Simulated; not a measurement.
## SiC (F-43m): As_Si, q = −1

Wanted: the geometry of As_Si at charge −1 in SiC (F-43m), and the states that it brings. We take a cell of 54 host atoms with 1 Si taken out and 1 As put in.

Main program and level: unnamed code; plane-wave PAW DFT, PBE; relaxation and single points of a defect supercell at fixed charge in a uniform background.

**1. Set-up**

The cell holds 54 atoms: 26 Si, 27 C and 1 As. Its edges and angles: a = 9.290 Å, b = 9.290 Å, c = 9.290 Å, α = 60.0°, β = 60.0°, γ = 60.0°. It derives from SiC (space group F-43m). Nearest the centre at fractional (0.333, 0.667, 0.667): As35 at 0.00 Å, C18 at 1.90 Å, C36 at 1.90 Å, C30 at 1.90 Å, C34 at 1.90 Å, Si25 at 3.10 Å, Si17 at 3.10 Å, Si13 at 3.10 Å. The cell carries charge −1.

Screening for the image-charge correction: ε∞ = 7.06, ε0 = 10.43, computed on the host (DFPT, PBEsol, on the r2SCAN cell), and a cell off the functional's own equilibrium shifts the ionic part.

The cell's shortest repeat is 9.3 Å.

The run is spin-polarised, with the moment locked to 2 μB.

**2. Relaxation, PBE**

Random displacements of about 0.05 Å break the site symmetry at the start, so that the relaxation can reach a distorted minimum if there is one. Forces are taken at the zone centre alone. The cell holds 1 electron more than the neutral one, with a uniform background that keeps it neutral on the whole. The moment is locked at 2 μB to get this spin state; other moments, where tried, are runs of their own.

File qm1_M2.relax_smeared/input.yaml:

```yaml
crystal:
  lattice:
    - [0.0, 6.56908479, 6.56908479]
    - [6.56908479, 0.0, 6.56908479]
    - [6.56908479, 6.56908479, 0.0]
  atoms:
    - { symbol: Si, position: [0.0, 0.0, 0.0] }
    - { symbol: C, position: [0.08333333, 0.08333333, 0.08333333] }
    - { symbol: Si, position: [0.0, 0.0, 0.33333333] }
    - { symbol: C, position: [0.08333333, 0.08333333, 0.41666667] }
    - { symbol: Si, position: [0.0, 0.0, 0.66666667] }
    - { symbol: C, position: [0.08333333, 0.08333333, 0.75] }
    - { symbol: Si, position: [0.0, 0.33333333, 0.0] }
    - { symbol: C, position: [0.08333333, 0.41666667, 0.08333333] }
    - { symbol: Si, position: [0.0, 0.33333333, 0.33333333] }
    - { symbol: C, position: [0.08333333, 0.41666667, 0.41666667] }
    - { symbol: Si, position: [0.0, 0.33333333, 0.66666667] }
    - { symbol: C, position: [0.08333333, 0.41666667, 0.75] }
    - { symbol: Si, position: [0.0, 0.66666667, 0.0] }
    - { symbol: C, position: [0.08333333, 0.75, 0.08333333] }
    - { symbol: Si, position: [0.0, 0.66666667, 0.33333333] }
    - { symbol: C, position: [0.08333333, 0.75, 0.41666667] }
    - { symbol: Si, position: [0.0, 0.66666667, 0.66666667] }
    - { symbol: C, position: [0.08333333, 0.75, 0.75] }
    - { symbol: Si, position: [0.33333333, 0.0, 0.0] }
    - { symbol: C, position: [0.41666667, 0.08333333, 0.08333333] }
    - { symbol: Si, position: [0.33333333, 0.0, 0.33333333] }
    - { symbol: C, position: [0.41666667, 0.08333333, 0.41666667] }
    - { symbol: Si, position: [0.33333333, 0.0, 0.66666667] }
    - { symbol: C, position: [0.41666667, 0.08333333, 0.75] }
    - { symbol: Si, position: [0.33333333, 0.33333333, 0.0] }
    - { symbol: C, position: [0.41666667, 0.41666667, 0.08333333] }
    - { symbol: Si, position: [0.33333333, 0.33333333, 0.33333333] }
    - { symbol: C, position: [0.41666667, 0.41666667, 0.41666667] }
    - { symbol: Si, position: [0.33333333, 0.33333333, 0.66666667] }
    - { symbol: C, position: [0.41666667, 0.41666667, 0.75] }
    - { symbol: Si, position: [0.33333333, 0.66666667, 0.0] }
    - { symbol: C, position: [0.41666667, 0.75, 0.08333333] }
    - { symbol: Si, position: [0.33333333, 0.66666667, 0.33333333] }
    - { symbol: C, position: [0.41666667, 0.75, 0.41666667] }
    - { symbol: As, position: [0.33333333, 0.66666667, 0.66666667] }
    - { symbol: C, position: [0.41666667, 0.75, 0.75] }
    - { symbol: Si, position: [0.66666667, 0.0, 0.0] }
    - { symbol: C, position: [0.75, 0.08333333, 0.08333333] }
    - { symbol: Si, position: [0.66666667, 0.0, 0.33333333] }
    - { symbol: C, position: [0.75, 0.08333333, 0.41666667] }
    - { symbol: Si, position: [0.66666667, 0.0, 0.66666667] }
    - { symbol: C, position: [0.75, 0.08333333, 0.75] }
    - { symbol: Si, position: [0.66666667, 0.33333333, 0.0] }
    - { symbol: C, position: [0.75, 0.41666667, 0.08333333] }
    - { symbol: Si, position: [0.66666667, 0.33333333, 0.33333333] }
    - { symbol: C, position: [0.75, 0.41666667, 0.41666667] }
    - { symbol: Si, position: [0.66666667, 0.33333333, 0.66666667] }
    - { symbol: C, position: [0.75, 0.41666667, 0.75] }
    - { symbol: Si, position: [0.66666667, 0.66666667, 0.0] }
    - { symbol: C, position: [0.75, 0.75, 0.08333333] }
    - { symbol: Si, position: [0.66666667, 0.66666667, 0.33333333] }
    - { symbol: C, position: [0.75, 0.75, 0.41666667] }
    - { symbol: Si, position: [0.66666667, 0.66666667, 0.66666667] }
    - { symbol: C, position: [0.75, 0.75, 0.75] }
  host:
    repeats: [3, 3, 3]
    atoms:
      - { symbol: Si, position: [0.0, 0.0, 0.0] }
      - { symbol: C, position: [0.25, 0.25, 0.25] }
total_charge: -1
basis:
  ecutwfc: 420
  xc_grid: 2
hamiltonian:
  xc: pbe
  pseudopotentials: { kind: paw, paw: { folder: soft_1 } }
kpoints:
  mp_grid: { grid: [1, 1, 1] }
magnetization:
  spin_polarized: true
  initial_magnetization: 2
  spin_locking: { lock_magnetization: hard }
scf:
  occupations: { method: fermi_dirac, width: 0.01 }
  max_iter: 60
output:
  forces: true
  charged_corrections:
    epsilon: 7.06
    static_epsilon: 10.43
    defect_position: [0.333333, 0.666667, 0.666667]
relax:
  f_tol: 0.01
  max_steps: 80
  random_displacement: { amplitude: 0.05, seed: 5288 }
checkpoint:
  write: "../qm1_M2.relax_smeared.run"
  compress: false
  write_wavefunctions: true
  write_every: 100000
```

Command:

```bash
dft run input.yaml --threads 4 --pin off --max-ram 7536MiB --backend cpu --events-out ev --progress --plain --runs-dir out
```

Numbers of over 12 decimals in the logs are rounded to 6 here.

The log of the run:

```text
[... repeated set-up lines and file paths are left out, and long positions are rounded to six places ...]
Engine: dft, aarch64-unknown-linux-gnu
Pseudopotentials: kind: paw
Pseudopotential: Si, paw, valence charge 4, recommended cutoff 420 eV (normal), soft_1/Si.paw
Pseudopotential: C, paw, valence charge 4, recommended cutoff 420 eV (normal), soft_1/C.paw
Pseudopotential: As, paw, valence charge 15, recommended cutoff 420 eV (normal), soft_1/As.paw
Functional definition: PBE
  parameter kappa = 0.804
  parameter beta = 0.066725
  exchange = pbe_x(kappa = kappa, mu = beta*pi^2/3)
  correlation = pbe_c(beta = beta)
Crystal: 54 atoms, lattice volume = 566.950 Å³
Basis set: ecut = 420 eV, 11017 PW (Γ), exchange–correlation on 128×128×128 points (8 copies of the dense FFT grid, shifted against one another)
Bands: 169, of which v1, the nominal top of the filled ones, is band 114 counted from 1 (113 counted from 0)
Symmetry: 1 space group operations
k-points: 1
Non-local potential: Si, projectors of the file, l = 0: 2, l = 1: 2, l = 2: 1
Non-local potential: C, projectors of the file, l = 0: 2, l = 1: 2, l = 2: 1
Non-local potential: As, projectors of the file, l = 0: 2, l = 1: 2, l = 2: 3, l = 3: 1
PAW form: soft (Blöchl's): semilocal exchange-correlation on the pseudo side does not see the compensation charge
PAW one-centre angular grid: Si, 110 points (default); XC on 64 Gauss nodes
PAW one-centre angular grid: C, 110 points (default); XC on 64 Gauss nodes
PAW one-centre angular grid: As, 590 points (default); XC on 64 Gauss nodes
Initial density: superposition of atomic densities (chi_scale 0.1, normalization cell)
Starting moments: Σ|m| = 2 μB on 54 of 54 sites
Initial wavefunctions: pseudopotential atomic-orbital guess
Functional: x = pbe(κ = 0.804, μ = 0.219515), c = pbe(β = 0.066725)
SCF iter   1: F=—  HF=-28195.077910 eV  |F-HF|=—  |Δ(HF+E_count)|=         —  Δρ=7.73e-2 (↑7.46e-2 ↓7.73e-2)  dr2=1.65e2  dr2_m=3.25e-2  M=2.000 μB ∫|m|=2.002 μB  β_m=0.30  ethr=3.10e-3  ⟨swp⟩=6.0  Hψ=1452  notcnv=0  defer=56
preconditioner: auto → Resta (q_TF=auto, 2.344 Å⁻¹)  ε∞=4.4  [insulator: Δε(μ)=0.065 eV  Ē_g=12.537 eV  σ=0.010 eV  W_gap=0.93  n_scr=136 (ndim 8)  ℏωp=23.0 eV  f_vac=0.000  D(μ)=7.35/eV (n_scr^D=26)  ε∞_Penn≈4.4]
spin=Collinear: Resta preconditioning applied to the charge; magnetization (m = ρ↑ − ρ↓) channel mixes plain (no charge-response kernel on spin).
SCF iter   2: F=—  HF=-28158.408226 eV  |F-HF|=—  |Δ(HF+E_count)|=    3.67e1  Δρ=4.40e-2 (↑4.18e-2 ↓4.40e-2)  dr2=5.15e1  dr2_m=1.81e-2  M=2.000 μB ∫|m|=2.005 μB  β_m=0.48  ethr=3.10e-3  ⟨swp⟩=3.0  Hψ=642  notcnv=0  defer=91
SCF iter   3: F=—  HF=-28143.274669 eV  |F-HF|=—  |Δ(HF+E_count)|=    1.51e1  Δρ=1.20e-2 (↑1.17e-2 ↓1.20e-2)  dr2=2.05e0  dr2_m=5.49e-3  M=2.000 μB ∫|m|=2.076 μB  β_m=0.73  ethr=3.10e-3  ⟨swp⟩=3.0  Hψ=642  notcnv=0  defer=91
SCF iter   4: F=—  HF=-28143.141824 eV  |F-HF|=—  |Δ(HF+E_count)|=   1.33e-1  Δρ=1.75e-3 (↑1.75e-3 ↓1.63e-3)  dr2=6.00e-2  dr2_m=4.47e-4  M=2.000 μB ∫|m|=2.176 μB  β_m=0.71  ethr=9.01e-4  ⟨swp⟩=3.0  Hψ=436  notcnv=0  defer=96
SCF iter   5: F=—  HF=-28143.153949 eV  |F-HF|=—  |Δ(HF+E_count)|=   1.21e-2  Δρ=6.19e-4 (↑6.19e-4 ↓5.43e-4)  dr2=5.32e-3  dr2_m=1.05e-4  M=2.000 μB ∫|m|=2.205 μB  β_m=0.79  ethr=2.63e-5  ⟨swp⟩=3.0  Hψ=497  notcnv=0  defer=96
SCF iter   6: F=—  HF=-28143.158939 eV  |F-HF|=—  |Δ(HF+E_count)|=   4.99e-3  Δρ=2.36e-4 (↑2.36e-4 ↓1.86e-4)  dr2=8.49e-4  dr2_m=2.42e-5  M=2.000 μB ∫|m|=2.218 μB  β_m=0.80  ethr=2.33e-6  ⟨swp⟩=2.0  Hψ=484  notcnv=0  defer=96
SCF iter   7: F=—  HF=-28143.159733 eV  |F-HF|=—  |Δ(HF+E_count)|=   7.93e-4  Δρ=7.94e-5 (↑7.94e-5 ↓5.85e-5)  dr2=9.71e-5  dr2_m=3.93e-6  M=2.000 μB ∫|m|=2.222 μB  β_m=0.81  ethr=3.73e-7  ⟨swp⟩=2.0  Hψ=579  notcnv=0  defer=96
SCF iter   8: F=—  HF=-28143.159778 eV  |F-HF|=—  |Δ(HF+E_count)|=   4.49e-5  Δρ=3.42e-5 (↑3.42e-5 ↓1.70e-5)  dr2=2.01e-5  dr2_m=1.12e-6  M=2.000 μB ∫|m|=2.224 μB  β_m=0.91  ethr=4.26e-8  ⟨swp⟩=2.0  Hψ=471  notcnv=0  defer=96
SCF iter   9: F=—  HF=-28143.159782 eV  |F-HF|=—  |Δ(HF+E_count)|=   4.04e-6  Δρ=1.20e-5 (↑1.20e-5 ↓7.35e-6)  dr2=2.36e-6  dr2_m=1.23e-7  M=2.000 μB ∫|m|=2.224 μB  β_m=0.94  ethr=1.10e-9  ⟨swp⟩=3.0  Hψ=1175  notcnv=0
SCF iter  10: F=—  HF=-28143.159782 eV  |F-HF|=—  |Δ(HF+E_count)|=   3.00e-7  Δρ=4.87e-6 (↑4.87e-6 ↓2.98e-6)  dr2=4.14e-7  dr2_m=1.85e-8  M=2.000 μB ∫|m|=2.224 μB  β_m=0.97  ethr=1.03e-9  ⟨swp⟩=4.0  Hψ=901  notcnv=0
SCF iter  11: F=-28143.159782 eV  HF=-28143.159782 eV  |F-HF|=2.52e-8  |Δ(HF+E_count)|=   6.70e-8  Δρ=1.46e-6 (↑1.46e-6 ↓1.18e-6)  dr2=4.58e-8  dr2_m=1.06e-9  M=2.000 μB ∫|m|=2.224 μB  ethr=1.82e-10  ⟨swp⟩=3.0  Hψ=757  notcnv=0
SCF 1 converged in 11 iterations: F = -28143.159782 eV  dr2 = 4.58e-8
  greatest PAW one-centre occupation: 1.000 electrons in one spin orbital (limit 2), on the As atom at site 34 (counted from 0), in its partial waves of l = 2
relax step   1: F+E_penalty+E_count = -28143.15978197 eV  Δ(F+E_penalty+E_count) = +0.000e0 eV  max|allowed force component| = 2.100e0 eV/Å  Δτ_max = 0.0000 Å  (11 SCF iters, dr2 threshold 2.50e-6 eV, accepted)
[... the SCF cycles and remarks between the steps are left out from here to the last step ...]
relax step   2: F+E_penalty+E_count = -28144.37466329 eV  Δ(F+E_penalty+E_count) = -1.215e0 eV  max|allowed force component| = 1.055e0 eV/Å  Δτ_max = 0.0602 Å  (6 SCF iters, dr2 threshold 1.00e-4 eV, accepted)
relax step   3: F+E_penalty+E_count = -28144.67432320 eV  Δ(F+E_penalty+E_count) = -2.997e-1 eV  max|allowed force component| = 1.154e0 eV/Å  Δτ_max = 0.1585 Å  (7 SCF iters, dr2 threshold 6.95e-5 eV, accepted)
relax step   4: F+E_penalty+E_count = -28144.83875106 eV  Δ(F+E_penalty+E_count) = -1.644e-1 eV  max|allowed force component| = 1.751e-1 eV/Å  Δτ_max = 0.1216 Å  (6 SCF iters, dr2 threshold 1.00e-4 eV, accepted)
relax step   5: F+E_penalty+E_count = -28144.84754810 eV  Δ(F+E_penalty+E_count) = -8.797e-3 eV  max|allowed force component| = 7.782e-2 eV/Å  Δτ_max = 0.0091 Å  (6 SCF iters, dr2 threshold 1.92e-6 eV, accepted)
relax step   6: F+E_penalty+E_count = -28144.84232228 eV  Δ(F+E_penalty+E_count) = +5.226e-3 eV  max|allowed force component| = 1.995e-1 eV/Å  Δτ_max = 0.0156 Å  (8 SCF iters, dr2 threshold 3.79e-7 eV, rejected (line search))
relax step   7: F+E_penalty+E_count = -28144.85073998 eV  Δ(F+E_penalty+E_count) = -3.192e-3 eV  max|allowed force component| = 3.631e-2 eV/Å  Δτ_max = 0.0076 Å  (8 SCF iters, accepted)
relax step   8: F+E_penalty+E_count = -28144.84725644 eV  Δ(F+E_penalty+E_count) = +3.484e-3 eV  max|allowed force component| = 2.220e-1 eV/Å  Δτ_max = 0.0163 Å  (8 SCF iters, dr2 threshold 2.60e-7 eV, rejected (line search))
relax step   9: F+E_penalty+E_count = -28144.85162805 eV  Δ(F+E_penalty+E_count) = -8.881e-4 eV  max|allowed force component| = 1.891e-2 eV/Å  Δτ_max = 0.0062 Å  (8 SCF iters, accepted)
relax step  10: F+E_penalty+E_count = -28144.85136803 eV  Δ(F+E_penalty+E_count) = +2.600e-4 eV  max|allowed force component| = 3.613e-2 eV/Å  Δτ_max = 0.0033 Å  (7 SCF iters, rejected (line search))
relax step  11: F+E_penalty+E_count = -28144.85173342 eV  Δ(F+E_penalty+E_count) = -1.054e-4 eV  max|allowed force component| = 1.015e-2 eV/Å  Δτ_max = 0.0016 Å  (6 SCF iters, accepted)
relax step  12: F+E_penalty+E_count = -28144.85174236 eV  Δ(F+E_penalty+E_count) = -8.941e-6 eV  max|allowed force component| = 8.171e-3 eV/Å  Δτ_max = 0.0009 Å  (5 SCF iters, accepted)
SCF iter   1: F=—  HF=-28144.851358 eV  |F-HF|=—  |Δ(HF+E_count)|=         —  Δρ=1.93e-5 (↑1.93e-5 ↓1.93e-5)  dr2=1.13e-5  dr2_m=7.56e-8  M=2.000 μB ∫|m|=2.232 μB  β_m=0.30  ethr=7.48e-8  ⟨swp⟩=4.0  Hψ=747  notcnv=0  defer=94
SCF iter   2: F=—  HF=-28144.851760 eV  |F-HF|=—  |Δ(HF+E_count)|=   4.03e-4  Δρ=1.33e-5 (↑1.33e-5 ↓1.32e-5)  dr2=4.89e-6  dr2_m=4.62e-8  M=2.000 μB ∫|m|=2.232 μB  β_m=0.59  ethr=4.95e-9  ⟨swp⟩=1.5  Hψ=391  notcnv=0  defer=94
SCF iter   3: F=—  HF=-28144.851759 eV  |F-HF|=—  |Δ(HF+E_count)|=   1.01e-6  Δρ=2.79e-6 (↑2.79e-6 ↓2.43e-6)  dr2=1.36e-7  dr2_m=5.11e-9  M=2.000 μB ∫|m|=2.232 μB  β_m=0.72  ethr=2.15e-9  ⟨swp⟩=2.0  Hψ=408  notcnv=0  defer=94
iter 4 did not close the SCF: its close was put off for a magnetic moment that had not settled (scf_convergence_deferred on its scf_iter line)
SCF iter   4: F=-28144.851759 eV  HF=-28144.851759 eV  |F-HF|=1.64e-10  |Δ(HF+E_count)|=   1.70e-8  Δρ=9.36e-7 (↑9.36e-7 ↓6.90e-7)  dr2=1.48e-8  dr2_m=7.24e-10  M=2.000 μB ∫|m|=2.232 μB  β_m=0.79  ethr=4.39e-11  ⟨swp⟩=4.0  Hψ=949  notcnv=0
SCF iter   5: F=-28144.851759 eV  HF=-28144.851759 eV  |F-HF|=3.64e-11  |Δ(HF+E_count)|=   4.14e-9  Δρ=2.96e-7 (↑2.96e-7 ↓2.01e-7)  dr2=1.47e-9  dr2_m=5.56e-11  M=2.000 μB ∫|m|=2.232 μB  ethr=6.48e-12  ⟨swp⟩=1.5  Hψ=809  notcnv=0
SCF 13 converged in 5 iterations: F = -28144.851759 eV  dr2 = 1.47e-9
relax step  13: F+E_penalty+E_count = -28144.85175930 eV  Δ(F+E_penalty+E_count) = -1.693e-5 eV  max|allowed force component| = 2.507e-3 eV/Å  Δτ_max = 0.0004 Å  (5 SCF iters, accepted)
NSCF: frozen V_eff on 1 k-points
the band table was solved once a step of the walk had ended and its energy, with any forces and stress, was formed, with the checks that follow a solve (1758 applications of the Hamiltonian). They found nothing against the state; [...]
SCF converged after 5 iterations
Magnetization: 2.0000 μB (115.0000 up, 113.0000 down)
Absolute magnetization: 2.2399 μB (∫|ρ↑−ρ↓|, with the PAW one-centre terms)
Spin contamination: 0.0044 ħ² per cell (⟨S²⟩ above its minimum at these occupations)
Per-site moments (μB) at R_I (Å): [(0.010234, 0.778462), (0.000225847, 0.778473), (0.00813182, 0.781146), [... 51 left out ...]
Free energy (F): -28144.851759 eV
Harris-Foulkes:  -28144.851759 eV  (|F-HF|=3.64e-11)
Internal energy: -28144.851759 eV  (E = F + TS)
E sigma→0 (E₀):  -28144.851759 eV
Entropy (-TS):   -0.000000 eV (-0.000 meV/atom)
Fermi energy:    11.852458 (↑ 11.856849, ↓ 10.800251) eV
--- Per-component energies (eV) ---
  E_band       = 552.302148
  E_kinetic    = 3704.389622
  E_local      = -5347.938602  (includes V_loc(G=0)·N_el)
  E_nonlocal   = 792.625884
  E_hartree    = 2371.887764
  E_xc         = -2871.565138
  E_vxc        = -2967.563418  (∫ρ·V_xc dr)
  E_paw        = -18023.061724  (= ΣΔE_a)
  E_vpaw       = -372.988303  (= ΣTr[D̂ρ^β])
  E_aug_tail   = 0.001351  (compensation charges beyond the density's cutoff)
  E_ewald      = -8771.190916
  E_smearing   = -0.000000  (= −TS)
  E_closure    = 0.000000  (closes the sum)
  E_deformation_potential = -17.929247  (in the stress; not in F)
  Σ components = -28144.851759   (vs F -28144.851759, Δ=0.00e0)
--- Forces (eV/Å), atoms counted from 1 ---
  atom   1  Si     0.00188580    -0.00002708     0.00047112
  atom   2  C     -0.00054119    -0.00000553     0.00062270
  [... 15 atoms left out ...]
  atom  18  C     -0.00054433     0.00020260     0.00089153
  [... 4 atoms left out ...]
  atom  23  Si     0.00009455     0.00089068     0.00193092
  [... 1 atom left out ...]
  atom  25  Si     0.00057320     0.00037938     0.00066006
  [... 4 atoms left out ...]
  atom  30  C     -0.00035793     0.00018371     0.00099491
  atom  31  Si    -0.00106881     0.00017660    -0.00021863
  [... 2 atoms left out ...]
  atom  34  C     -0.00058455     0.00028442     0.00026912
  atom  35  As     0.00092667    -0.00026733    -0.00142469
  atom  36  C     -0.00067593     0.00019877     0.00059437
  [... 10 atoms left out ...]
  atom  47  Si    -0.00090257    -0.00039017    -0.00004256
  [... 5 atoms left out ...]
  atom  53  Si     0.00052891    -0.00057269     0.00077070
  [... 1 atom left out ...]
  max |Σ_I F_I| component: 1.73e-6 eV/Å
--- Charged-cell corrections in eV (Makov–Payne, q = -1.000 e, ε = 10.430) ---
  F (periodic)     = -28144.851759  (uncorrected; the corrections below are reported, never added to it)
  E_corr1          = +0.240896  (monopole, q²α_M/2εL)
  F Makov-Payne    = -28144.610864  (F + E_corr1; no measured alignment; for a localised charge, not one spread in a band: unchecked)
  no potential alignment in this run, which stands beside a crystal: run the host's input off dft write-host-input, and read the two finished runs by dft place-levels (neither reads a slab, a wire or a sheet, whose cell leaves a vacuum)
--- Band table (eV) ---
  k-point 0 ↑: bands = ["-26.6114", "-26.6114", "-26.5935", "-26.5783", [... 161 left out ...] "17.9068", "18.4593", "18.4981", "18.5345"]
  k-point 0 ↓: bands = ["-26.5928", "-26.5928", "-26.5553", "-26.5537", [... 161 left out ...] "17.9961", "18.5908", "18.6038", "18.6039"]
--- Relaxed structure (13 steps of the walk, 10 accepted, 0 SCFs on fresh bases) ---
  F+E_penalty+E_count = -28144.85175930 eV   max|allowed force component| = 2.507e-3 eV/Å
  atoms:
    - { symbol: Si, position: [-0.001854, 0.004315, -0.000131] }
    - { symbol: C, position: [0.084080, 0.083684, 0.083332] }
    [... 15 atoms left out ...]
    - { symbol: C, position: [0.076888, 0.753259, 0.751375] }
    [... 4 atoms left out ...]
    - { symbol: Si, position: [0.332947, 0.004117, 0.664094] }
    [... 1 atom left out ...]
    - { symbol: Si, position: [0.330272, 0.337539, 0.002385] }
    [... 4 atoms left out ...]
    - { symbol: C, position: [0.418952, 0.411195, 0.751375] }
    - { symbol: Si, position: [0.330268, 0.664581, 0.002394] }
    [... 2 atoms left out ...]
    - { symbol: C, position: [0.417745, 0.752051, 0.412939] }
    - { symbol: As, position: [0.330310, 0.664613, 0.675252] }
    - { symbol: C, position: [0.418949, 0.753255, 0.751376] }
    [... 10 atoms left out ...]
    - { symbol: Si, position: [0.669815, 0.333607, 0.664096] }
    [... 5 atoms left out ...]
    - { symbol: Si, position: [0.669823, 0.667254, 0.664094] }
    [... 1 atom left out ...]
```

Wall time 65 s (4 threads of Arm Neoverse V1, shared host); peak memory 0.94 GiB.

Relaxation path:

| step | energy less that of the first step (eV) | largest force component (eV/Å) |
| --- | --- | --- |
| 1 | 0.0000 | 2.1001 |
| 2 | -1.2149 | 1.0547 |
| 3 | -1.5145 | 1.1544 |
| 4 | -1.6790 | 0.1751 |
| 5 | -1.6878 | 0.0778 |
| 6 | -1.6825 | 0.1995 |
| 7 | -1.6910 | 0.0363 |
| 8 | -1.6875 | 0.2220 |
| 9 | -1.6918 | 0.0189 |
| 10 | -1.6916 | 0.0361 |
| 11 | -1.6920 | 0.0102 |
| 12 | -1.6920 | 0.0082 |
| 13 | -1.6920 | 0.0025 |

Relaxation steps 6, 8, 10 were tried and not accepted.

The atoms that moved most (Å, from the sites as typed, ahead of the random displacement, the mean shift of all atoms taken out):

| atom | dx | dy | dz | length |
| --- | --- | --- | --- | --- |
| As35 | 0.038 | 0.038 | -0.038 | 0.065 |
| C18 | 0.025 | -0.032 | -0.025 | 0.048 |
| C30 | -0.032 | 0.025 | -0.025 | 0.048 |
| C36 | 0.025 | 0.025 | 0.032 | 0.048 |
| Si31 | -0.003 | -0.003 | -0.038 | 0.038 |
| Si13 | -0.003 | 0.038 | 0.003 | 0.038 |
| Si25 | 0.038 | -0.003 | 0.003 | 0.038 |
| C34 | -0.016 | -0.016 | 0.016 | 0.028 |

The largest force component ends at 0.0025 eV/Å, within the tolerance of 0.01 eV/Å. The energy fell by 1.69 eV, counted from the randomly displaced start.

Neighbours of As35 at the end:

| atom | distance (Å) |
| --- | --- |
| C36 | 1.923 |
| C30 | 1.923 |
| C18 | 1.923 |
| C34 | 1.990 |
| Si25 | 3.039 |
| Si31 | 3.039 |
| Si13 | 3.039 |
| Si23 | 3.116 |
| Si5 | 3.116 |
| Si53 | 3.116 |
| Si47 | 3.116 |
| Si29 | 3.116 |
| Si17 | 3.116 |
| Si21 | 3.168 |
| Si51 | 3.168 |
| Si33 | 3.168 |

(Part 1 of 2 ends here.)

[Logs are printed without paths, hosts, clocks, repeated set-up lines and the standing remarks that a program may print on its own settings, such as how far it seeks lower states.]

[Hosts, paths, dates, database ids (printed as entryN), source tags and the programs' standing remarks are cut or masked in the printed files.]

[A defect's name tells the site on which it was built; relaxed atoms can leave that site.]

[For some hosts the program warned that the k-mesh of the response run may be too coarse for force constants and the static dielectric constant; such warnings are not shown here.]
